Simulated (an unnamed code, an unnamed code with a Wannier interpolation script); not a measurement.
## Settings in Wannier-interpolated G0W0: AlHO2 (Pmn2_1)

How do the Wannier model and the GW settings move the interpolated bands of AlHO2 (Pmn2_1)?

Main program and level: unnamed code; maximally localised Wannier functions, LDA, plane waves, PAW.

## 1. The structure

It takes space group Pmn2_1 (No. 31, orthorhombic). Conventional cell: a = 2.832 Å, b = 4.224 Å, c = 4.712 Å, α = 90.00°, β = 90.00°, γ = 90.00°. Nearest to Al lie 6 O at 1.86 to 2.03 Å. Nearest to H lie 1 O at 1.05 Å. Nearest to O lie 1 H at 1.50 Å and 3 Al at 1.86 to 1.88 Å. Nearest to O lie 1 H at 1.05 Å and 3 Al at 1.96 to 2.03 Å. Farther neighbours and most contacts between anions are not listed.

The cell and positions come from the Crystallography Open Database and are kept as given unless a step says otherwise. The default PAW set here is soft_2. Its files were made with PBE.

## 2. Wannier model on 12×8×8

Contents of input.yaml:

```yaml
crystal:
  lattice:
    - [2.83203, 0.0, 0.0]
    - [0.0, 4.22417, 0.0]
    - [0.0, 0.0, 4.71247]
  atoms:
    - { symbol: Al, position: [0.0, 0.7251, 0.0] }
    - { symbol: Al, position: [0.5, 0.2749, 0.5] }
    - { symbol: H, position: [0.0, 0.8002, 0.4834] }
    - { symbol: H, position: [0.5, 0.1998, 0.9834] }
    - { symbol: O, position: [0.0, 0.5013, 0.656] }
    - { symbol: O, position: [0.5, 0.4987, 0.156] }
    - { symbol: O, position: [0.0, 0.0008, 0.353] }
    - { symbol: O, position: [0.5, 0.9992, 0.853] }
kpoints:
  mp_grid: { grid: [6, 4, 4] }
hamiltonian:
  xc: lda
scf:
  occupations: { method: fixed }
  n_extra_bands: 30
output:
  wannier:
    kmesh: [12, 8, 8]
    projections:
      - { species: Al, l: s, shell: 3 }
      - { species: Al, l: p, shell: 3 }
      - { species: H, l: s, shell: 1 }
      - { species: O, l: p, shell: 2 }
    minimise: true
    write_hr: true
    seedname: w
    conv_tol: 1.0e-07
    max_iter: 4000
    disentanglement:
      window: [-1.53, 24.72]
      frozen_window: [-1.53, 15.42]
      conv_tol: 1.0e-08
```

Command:

```bash
dft run input.yaml --threads 4 --pin off --max-ram 18432MiB --backend cpu --events-out ev --progress --plain --runs-dir out
```

Numbers of over 12 decimals in the logs are rounded to 6 here.

Log:

```text
scf.n_extra_bands = 30 over 16 filled bands (N_el = 32.0): the run solves 46 bands
Engine: dft, aarch64-unknown-linux-gnu
Pseudopotentials: kind: paw
Pseudopotential: Al, paw, valence charge 3, recommended cutoff 420 eV (normal), Al.paw
Pseudopotential: H, paw, valence charge 1, recommended cutoff 420 eV (normal), H.paw
Pseudopotential: O, paw, valence charge 6, recommended cutoff 420 eV (normal), O.paw
Functional definition: SPW92
  exchange = slater_x
  correlation = pw_c
Crystal: 8 atoms, lattice volume = 56.375 Å³
Basis set: ecut = 420 eV, 1113 PW (Γ)
Bands: 46, of which v1, the nominal top of the filled ones, is band 16 counted from 1 (15 counted from 0)
Symmetry: 4 space group operations
Space group: Pmn21 (ITA 31), of the structure as read, at distance tolerance 3.8e-5 Å
k-points: 36 of 96 (time reversal used)
Non-local potential: Al, projectors of the file, l = 0: 2, l = 1: 2, l = 2: 1
Non-local potential: H, projectors of the file, l = 0: 2, l = 1: 1
Non-local potential: O, projectors of the file, l = 0: 2, l = 1: 2, l = 2: 1
PAW form: soft (Blöchl's): semilocal exchange-correlation on the pseudo side does not see the compensation charge
PAW frozen core: Al, regenerated for the run's functional, and the local potential with it (the file was generated under x = pbe(κ = 0.804, μ = 0.219515), c = pbe(β = 0.066725))
PAW frozen core: O, regenerated for the run's functional, and the local potential with it (the file was generated under x = pbe(κ = 0.804, μ = 0.219515), c = pbe(β = 0.066725))
PAW one-centre angular grid: Al, 110 points (default); XC on 64 Gauss nodes
PAW one-centre angular grid: H, 110 points (default); XC on 64 Gauss nodes
PAW one-centre angular grid: O, 110 points (default); XC on 64 Gauss nodes
Initial density: superposition of atomic densities (neutral atoms: chi_scale 0, normalization atom), corrected by the library's trained network
Initial wavefunctions: pseudopotential atomic-orbital guess
Functional: x = slater, c = lda
SCF iter   1: F=—  HF=-3287.408337 eV  |F-HF|=—  |Δ(HF+E_count)|=         —  Δρ=1.49e-2  dr2=1.08e-1  ethr=1.77e-3  ⟨swp⟩=4.9  Hψ=6144  notcnv=0  defer=988
preconditioner: auto → none  [insulator: Δε(μ)=5.821 eV  Ē_g=26.708 eV  n_scr=10 (ndim 8)  ℏωp=28.0 eV  f_vac=0.000  ε∞_Penn≈2.1]
SCF iter   2: F=—  HF=-3287.378396 eV  |F-HF|=—  |Δ(HF+E_count)|=   2.99e-2  Δρ=6.94e-3  dr2=1.23e-2  ethr=3.38e-4  ⟨swp⟩=3.0  Hψ=2519  notcnv=0  defer=1008
SCF iter   3: F=—  HF=-3287.374174 eV  |F-HF|=—  |Δ(HF+E_count)|=   4.22e-3  Δρ=1.98e-3  dr2=9.36e-4  ethr=3.85e-5  ⟨swp⟩=2.0  Hψ=1306  notcnv=0  defer=1008
SCF iter   4: F=—  HF=-3287.373923 eV  |F-HF|=—  |Δ(HF+E_count)|=   2.51e-4  Δρ=8.63e-4  dr2=3.22e-4  ethr=2.92e-6  ⟨swp⟩=2.0  Hψ=1278  notcnv=0  defer=1008
SCF iter   5: F=—  HF=-3287.373833 eV  |F-HF|=—  |Δ(HF+E_count)|=   8.95e-5  Δρ=1.20e-4  dr2=3.71e-6  ethr=1.00e-6  ⟨swp⟩=2.1  Hψ=1222  notcnv=0  defer=922
SCF iter   6: F=—  HF=-3287.373830 eV  |F-HF|=—  |Δ(HF+E_count)|=   3.42e-6  Δρ=2.04e-5  dr2=9.38e-8  ethr=3.13e-10  ⟨swp⟩=10.4  Hψ=11355  notcnv=0
SCF iter   7: F=-3287.373830 eV  HF=-3287.373830 eV  |F-HF|=9.50e-11  |Δ(HF+E_count)|=   1.03e-8  Δρ=2.59e-6  dr2=1.23e-9  ethr=2.93e-10  ⟨swp⟩=1.0  Hψ=3028  notcnv=0
SCF 1 converged in 7 iterations: F = -3287.373830 eV  dr2 = 1.23e-9
[...]
NSCF: frozen V_eff on 178 k-points
the Wannier pass solved 178 of the 768 points of its mesh, and has the states at the others by symmetry: states obtained by the crystal's operations at points that were solved too leave a residual of 4.25e-13 eV (read by the count's bands and the next), within 1.11e-5 eV
SCF converged after 7 iterations
Free energy (F): -3287.373830 eV
Harris-Foulkes:  -3287.373830 eV  (|F-HF|=9.50e-11)
Internal energy: -3287.373830 eV  (E = F + TS)
E sigma→0 (E₀):  -3287.373830 eV
Fermi energy:    6.451662 eV
--- Per-component energies (eV) ---
  E_band       = -9.911804
  E_kinetic    = 789.556279
  E_local      = -1359.683442  (includes V_loc(G=0)·N_el)
  E_nonlocal   = 222.205810
  E_hartree    = 479.632414
  E_xc         = -391.860562
  E_vxc        = -461.926364  (∫ρ·V_xc dr)
  E_paw        = -1478.623624  (= ΣΔE_a)
  E_vpaw       = -159.337025  (= ΣTr[D̂ρ^β])
  E_aug_tail   = 0.008197  (compensation charges beyond the density's cutoff)
  E_ewald      = -1549.108022
  E_core_change = 0.499119  (= ΣΔE_core)
  E_smearing   = -0.000000  (= −TS)
  E_closure    = -0.000000  (closes the sum)
  Σ components = -3287.373830   (vs F -3287.373830, Δ=0.00e0)
--- Band table (eV; the first three rows and the last of 36) ---
  k-point 0: bands = [... 12 lower, 5.4135, 5.8752, 6.2388, 6.4517, 12.4173, 15.3862, 15.5326, 16.9966, ... 26 higher]
  k-point 1: bands = [... 12 lower, 5.5053, 5.6676, 5.8683, 6.0467, 13.3383, 15.7092, 16.3698, 16.7732, ... 26 higher]
  k-point 2: bands = [... 12 lower, 5.5216, 5.5216, 5.7137, 5.7137, 15.0144, 15.0144, 17.2107, 17.2107, ... 26 higher]
  k-point 35: bands = [... 12 lower, 4.4621, 4.4621, 5.6902, 5.6902, 15.8526, 15.8526, 16.3614, 16.3614, ... 26 higher]
Error: <dir> a combination of the trial orbitals is all but absent from every band inside the outer window at ik = 0: its weight there is 4.9e-15 of the largest combination's or less, which the computation cannot tell from zero, so that the projections give no starting gauge (the trial orbitals are those of output.wannier.projections, and ik = 0 is k-point 1 of the .win and .amn files); widen output.wannier.disentanglement.window
```

Run time: 15 s. Hardware: 4 threads of Arm Neoverse V1, shared host; peak memory 0.98 GiB.

Reading the cycles: dr2 is the Hartree energy of the density residual (eV), the measure of convergence; HF is the Harris–Foulkes estimate of the energy, which meets the free energy F at convergence.

The run ended with an error after its SCF cycle had converged; no result of it is taken.

The program's message: “Error: <dir> a combination of the trial orbitals is all but absent from every band inside the outer window at ik = 0: its weight there is 4.9e-15 of the largest combination's or less, which the comput …”

## 3. Wannier model on 12×8×8

Localised functions give a small Hamiltonian that interpolates between mesh points at no cost.

Changes to input.yaml since step 2:

```diff
@@ -35,4 +35,4 @@
     disentanglement:
-      window: [-1.53, 24.72]
-      frozen_window: [-1.53, 15.42]
+      window: [-1.53, 28.91]
+      frozen_window: [-1.53, 16.42]
       conv_tol: 1.0e-08
```

Log:

```text
[...]
Crystal: 8 atoms, lattice volume = 56.375 Å³
Basis set: ecut = 420 eV, 1113 PW (Γ)
Bands: 46, of which v1, the nominal top of the filled ones, is band 16 counted from 1 (15 counted from 0)
Symmetry: 4 space group operations
[...]
k-points: 36 of 96 (time reversal used)
[...]
SCF iter   1: F=—  HF=-3287.408337 eV  |F-HF|=—  |Δ(HF+E_count)|=         —  Δρ=1.49e-2  dr2=1.08e-1  ethr=1.77e-3  ⟨swp⟩=4.9  Hψ=6144  notcnv=0  defer=988
[...]
SCF iter   7: F=-3287.373830 eV  HF=-3287.373830 eV  |F-HF|=9.50e-11  |Δ(HF+E_count)|=   1.03e-8  Δρ=2.59e-6  dr2=1.23e-9  ethr=2.93e-10  ⟨swp⟩=1.0  Hψ=3028  notcnv=0
SCF 1 converged in 7 iterations: F = -3287.373830 eV  dr2 = 1.23e-9
[...]
NSCF: frozen V_eff on 178 k-points
[...]
SCF converged after 7 iterations
Free energy (F): -3287.373830 eV
[...]
Internal energy: -3287.373830 eV  (E = F + TS)
E sigma→0 (E₀):  -3287.373830 eV
Fermi energy:    6.451662 eV
[...]
--- Band table (eV; the first three rows and the last of 36) ---
  k-point 0: bands = [... 12 lower, 5.4135, 5.8752, 6.2388, 6.4517, 12.4173, 15.3862, 15.5326, 16.9966, ... 26 higher]
  k-point 1: bands = [... 12 lower, 5.5053, 5.6676, 5.8683, 6.0467, 13.3383, 15.7092, 16.3698, 16.7732, ... 26 higher]
  k-point 2: bands = [... 12 lower, 5.5216, 5.5216, 5.7137, 5.7137, 15.0144, 15.0144, 17.2107, 17.2107, ... 26 higher]
  k-point 35: bands = [... 12 lower, 4.4621, 4.4621, 5.6902, 5.6902, 15.8526, 15.8526, 16.3614, 16.3614, ... 26 higher]
Wannier search: line search 1 of at most 4000: gauge-dependent spread (as the search counts it) 6.1255786 Å², largest recent change 3.6e0 Å² and fall left 1.9e-2 Å² against conv_tol 1.0e-7 Å², 0 stops escaped
```

Elapsed: 48 s, on 4 threads; peak memory 0.98 GiB.

This step gave:

| Quantity | Value |
| --- | --- |
| gauge-invariant spread | 22.57 Å² |
| diagonal spread | 0.09989 Å² |
| off-diagonal spread | 2.454 Å² |
| total spread | 25.13 Å² |
| least projectability | 0.1670 |
| localisation steps | 25 |
| disentanglement steps | 3498 |
| r.m.s. interpolation error | 0.001037 eV |
| r.m.s. error near the gap | 0.001495 eV |

Near the gap the model misses directly solved bands by 1.5 meV r.m.s. and by 21 meV at most in the window tested. This tests the starting bands, not the corrections carried with them.

Frozen up to 9.97 eV; above it the model need not follow the bands. The electronic bands at the labelled points (eV, zero at the valence-band top):

```tsv
point	band 13	band 14	band 15	band 16	band 17	band 18	band 19	band 20
Γ	-1.04	-0.58	-0.21	0.00	5.97	8.93	9.08	10.59
halfway	-2.30	-1.81	-0.51	-0.47	8.02	10.52	11.42	12.51
X	-2.29	-2.29	-1.19	-1.19	10.72	10.72	11.43	11.43
halfway	-2.30	-2.30	-0.73	-0.73	10.65	10.65	11.57	11.57
S	-1.68	-1.68	-0.61	-0.61	10.69	10.69	11.43	11.43
halfway	-1.47	-1.38	-1.15	-0.18	9.62	10.05	10.43	10.73
Y	-1.43	-0.98	-0.74	-0.07	8.21	8.63	8.92	9.03
halfway	-1.30	-1.08	-0.64	-0.06	6.98	8.86	9.29	9.34
Γ	-1.04	-0.58	-0.21	0.00	5.97	8.93	9.08	10.59
halfway	-0.95	-0.78	-0.58	-0.41	6.89	9.26	9.92	10.46
Z	-0.93	-0.93	-0.74	-0.74	8.56	8.56	11.35	11.35
halfway	-1.51	-1.51	-0.77	-0.77	9.58	9.58	11.61	11.61
U	-1.68	-1.68	-0.66	-0.66	9.74	9.74	9.96	9.96
halfway	-1.50	-1.50	-0.68	-0.68	8.96	8.96	10.27	10.27
R	-1.99	-1.99	-0.76	-0.76	9.40	9.40	9.91	9.91
halfway	-1.87	-1.87	-0.79	-0.79	9.92	9.92	10.37	10.37
T	-1.31	-1.31	-1.06	-1.06	9.35	9.35	9.63	9.63
halfway	-0.94	-0.94	-0.79	-0.79	8.64	8.64	11.01	11.01
Z	-0.93	-0.93	-0.74	-0.74	8.56	8.56	11.35	11.35
jump to X	-2.29	-2.29	-1.19	-1.19	10.72	10.72	11.43	11.43
halfway	-1.80	-1.80	-1.01	-1.01	10.31	10.31	10.75	10.75
U	-1.68	-1.68	-0.66	-0.66	9.74	9.74	9.96	9.96
jump to Y	-1.43	-0.98	-0.74	-0.07	8.21	8.63	8.92	9.03
halfway	-1.38	-1.14	-0.91	-0.46	8.67	9.11	9.23	9.27
T	-1.31	-1.31	-1.06	-1.06	9.35	9.35	9.63	9.63
jump to S	-1.68	-1.68	-0.61	-0.61	10.69	10.69	11.43	11.43
```

The same for Kohn-Sham, solved directly:

```tsv
point	band 13	band 14	band 15	band 16	band 17	band 18	band 19	band 20
Γ	-1.04	-0.58	-0.21	0.00	5.97	8.93	9.08	10.54
X	-2.29	-2.29	-1.19	-1.19	10.57	10.57	10.94	10.94
S	-1.68	-1.68	-0.61	-0.61	10.60	10.60	11.16	11.16
Y	-1.43	-0.98	-0.74	-0.07	8.21	8.63	8.92	9.03
Γ	-1.04	-0.58	-0.21	0.00	5.97	8.93	9.08	10.54
Z	-0.93	-0.93	-0.74	-0.74	8.56	8.56	10.76	10.76
U	-1.68	-1.68	-0.66	-0.66	9.74	9.74	9.96	9.96
R	-1.99	-1.99	-0.76	-0.76	9.40	9.40	9.91	9.91
T	-1.31	-1.31	-1.06	-1.06	9.35	9.35	9.63	9.63
Z	-0.93	-0.93	-0.74	-0.74	8.56	8.56	10.76	10.76
X	-2.29	-2.29	-1.19	-1.19	10.57	10.57	10.94	10.94
U	-1.68	-1.68	-0.66	-0.66	9.74	9.74	9.96	9.96
Y	-1.43	-0.98	-0.74	-0.07	8.21	8.63	8.92	9.03
T	-1.31	-1.31	-1.06	-1.06	9.35	9.35	9.63	9.63
```

## 4. Wannier model on 6×4×4

Changes to input.yaml since step 3:

```diff
@@ -23,3 +23,3 @@
   wannier:
-    kmesh: [12, 8, 8]
+    kmesh: [6, 4, 4]
     projections:
```

Log:

```text
[...]
Crystal: 8 atoms, lattice volume = 56.375 Å³
Basis set: ecut = 420 eV, 1113 PW (Γ)
Bands: 46, of which v1, the nominal top of the filled ones, is band 16 counted from 1 (15 counted from 0)
Symmetry: 4 space group operations
[...]
k-points: 36 of 96 (time reversal used)
[...]
SCF iter   1: F=—  HF=-3287.408337 eV  |F-HF|=—  |Δ(HF+E_count)|=         —  Δρ=1.49e-2  dr2=1.08e-1  ethr=1.77e-3  ⟨swp⟩=4.9  Hψ=6144  notcnv=0  defer=988
[...]
SCF iter   7: F=-3287.373830 eV  HF=-3287.373830 eV  |F-HF|=9.50e-11  |Δ(HF+E_count)|=   1.03e-8  Δρ=2.59e-6  dr2=1.23e-9  ethr=2.93e-10  ⟨swp⟩=1.0  Hψ=3028  notcnv=0
SCF 1 converged in 7 iterations: F = -3287.373830 eV  dr2 = 1.23e-9
[...]
SCF converged after 7 iterations
Free energy (F): -3287.373830 eV
[...]
Internal energy: -3287.373830 eV  (E = F + TS)
E sigma→0 (E₀):  -3287.373830 eV
Fermi energy:    6.451662 eV
[...]
--- Band table (eV; the first three rows and the last of 36) ---
  k-point 0: bands = [... 12 lower, 5.4135, 5.8752, 6.2388, 6.4517, 12.4173, 15.3862, 15.5326, 16.9966, ... 26 higher]
  k-point 1: bands = [... 12 lower, 5.5053, 5.6676, 5.8683, 6.0467, 13.3383, 15.7092, 16.3698, 16.7732, ... 26 higher]
  k-point 2: bands = [... 12 lower, 5.5216, 5.5216, 5.7137, 5.7137, 15.0144, 15.0144, 17.2107, 17.2107, ... 26 higher]
  k-point 35: bands = [... 12 lower, 4.4621, 4.4621, 5.6902, 5.6902, 15.8526, 15.8526, 16.3614, 16.3614, ... 26 higher]
[...]
WARN: <dir> 98 periodic images of 90 elements of H(R) lie 4.88e-4 to 1.95e-3 Å beyond their element's nearest image, near the 9.77e-4 Å window within which an element is shared among its images; whether they share it moves the interpolated H(k) by 2.1e-2 eV (Frobenius norm, root mean square over the Brillouin zone); at the model's own mesh points H(k) does not change
```

It took 6.4 s on 4 threads; peak memory 0.4 GiB.

Numbers from this step:

| Quantity | Value |
| --- | --- |
| gauge-invariant spread | 21.11 Å² |
| diagonal spread | 0.08640 Å² |
| off-diagonal spread | 2.422 Å² |
| total spread | 23.61 Å² |
| least projectability | 0.2133 |
| localisation steps | 34 |
| disentanglement steps | 1280 |
| r.m.s. interpolation error | 0.006999 eV |
| r.m.s. error near the gap | 0.01002 eV |

Near the gap the model misses directly solved bands by 10.0 meV r.m.s. and by 90 meV at most in the window tested. This tests the starting bands, not the corrections carried with them.

Frozen up to 9.97 eV; above it the model need not follow the bands. Electronic bands along the path, in eV, zero at the valence-band top; v1 is the highest filled band, c1 the lowest empty one:

```tsv
point	v4	v3	v2	v1	c1	c2	c3	c4
Γ	-1.04	-0.58	-0.21	0.00	5.97	8.93	9.08	10.63
halfway	-2.31	-1.82	-0.51	-0.47	8.05	10.51	11.33	12.50
X	-2.29	-2.29	-1.19	-1.19	10.77	10.77	11.48	11.48
halfway	-2.30	-2.30	-0.73	-0.73	10.66	10.66	11.60	11.60
S	-1.68	-1.68	-0.61	-0.61	10.69	10.69	11.45	11.45
halfway	-1.48	-1.38	-1.15	-0.18	9.62	10.06	10.45	10.73
Y	-1.43	-0.98	-0.74	-0.07	8.21	8.63	8.92	9.03
halfway	-1.30	-1.08	-0.64	-0.06	6.98	8.86	9.29	9.34
Γ	-1.04	-0.58	-0.21	0.00	5.97	8.93	9.08	10.63
halfway	-0.95	-0.78	-0.58	-0.41	6.89	9.26	9.92	10.47
Z	-0.93	-0.93	-0.74	-0.74	8.56	8.56	11.30	11.30
halfway	-1.51	-1.51	-0.77	-0.77	9.60	9.60	11.53	11.53
U	-1.68	-1.68	-0.66	-0.66	9.74	9.74	9.96	9.96
halfway	-1.50	-1.50	-0.68	-0.68	8.96	8.96	10.28	10.28
R	-1.99	-1.99	-0.76	-0.76	9.40	9.40	9.91	9.91
halfway	-1.87	-1.87	-0.79	-0.79	9.92	9.92	10.36	10.36
T	-1.31	-1.31	-1.06	-1.06	9.35	9.35	9.63	9.63
halfway	-0.94	-0.94	-0.79	-0.79	8.64	8.64	11.01	11.01
Z	-0.93	-0.93	-0.74	-0.74	8.56	8.56	11.30	11.30
jump to X	-2.29	-2.29	-1.19	-1.19	10.77	10.77	11.48	11.48
halfway	-1.80	-1.80	-1.01	-1.01	10.32	10.32	10.80	10.80
U	-1.68	-1.68	-0.66	-0.66	9.74	9.74	9.96	9.96
jump to Y	-1.43	-0.98	-0.74	-0.07	8.21	8.63	8.92	9.03
halfway	-1.38	-1.14	-0.91	-0.46	8.67	9.11	9.23	9.27
T	-1.31	-1.31	-1.06	-1.06	9.35	9.35	9.63	9.63
jump to S	-1.68	-1.68	-0.61	-0.61	10.69	10.69	11.45	11.45
```

The same for Kohn-Sham, solved directly:

```tsv
point	v4	v3	v2	v1	c1	c2	c3	c4
Γ	-1.04	-0.58	-0.21	0.00	5.97	8.93	9.08	10.54
X	-2.29	-2.29	-1.19	-1.19	10.57	10.57	10.94	10.94
S	-1.68	-1.68	-0.61	-0.61	10.60	10.60	11.16	11.16
Y	-1.43	-0.98	-0.74	-0.07	8.21	8.63	8.92	9.03
Γ	-1.04	-0.58	-0.21	0.00	5.97	8.93	9.08	10.54
Z	-0.93	-0.93	-0.74	-0.74	8.56	8.56	10.76	10.76
U	-1.68	-1.68	-0.66	-0.66	9.74	9.74	9.96	9.96
R	-1.99	-1.99	-0.76	-0.76	9.40	9.40	9.91	9.91
T	-1.31	-1.31	-1.06	-1.06	9.35	9.35	9.63	9.63
Z	-0.93	-0.93	-0.74	-0.74	8.56	8.56	10.76	10.76
X	-2.29	-2.29	-1.19	-1.19	10.57	10.57	10.94	10.94
U	-1.68	-1.68	-0.66	-0.66	9.74	9.74	9.96	9.96
Y	-1.43	-0.98	-0.74	-0.07	8.21	8.63	8.92	9.03
T	-1.31	-1.31	-1.06	-1.06	9.35	9.35	9.63	9.63
```

[end of part 1 of 2]

[Paths, hosts, dates, memory and timing lines, banners, echoed tables and standing remarks are left out of the program output.]

[Logs are printed without paths, hosts, clocks, repeated set-up lines and the standing remarks that a program may print on its own settings, such as how far it seeks lower states.]

[Runs of the session that timed out or met a known fault of the program may be left out.]

[Hosts, paths, dates, database ids (printed as entryN), source tags and the programs' standing remarks are cut or masked in the printed files.]
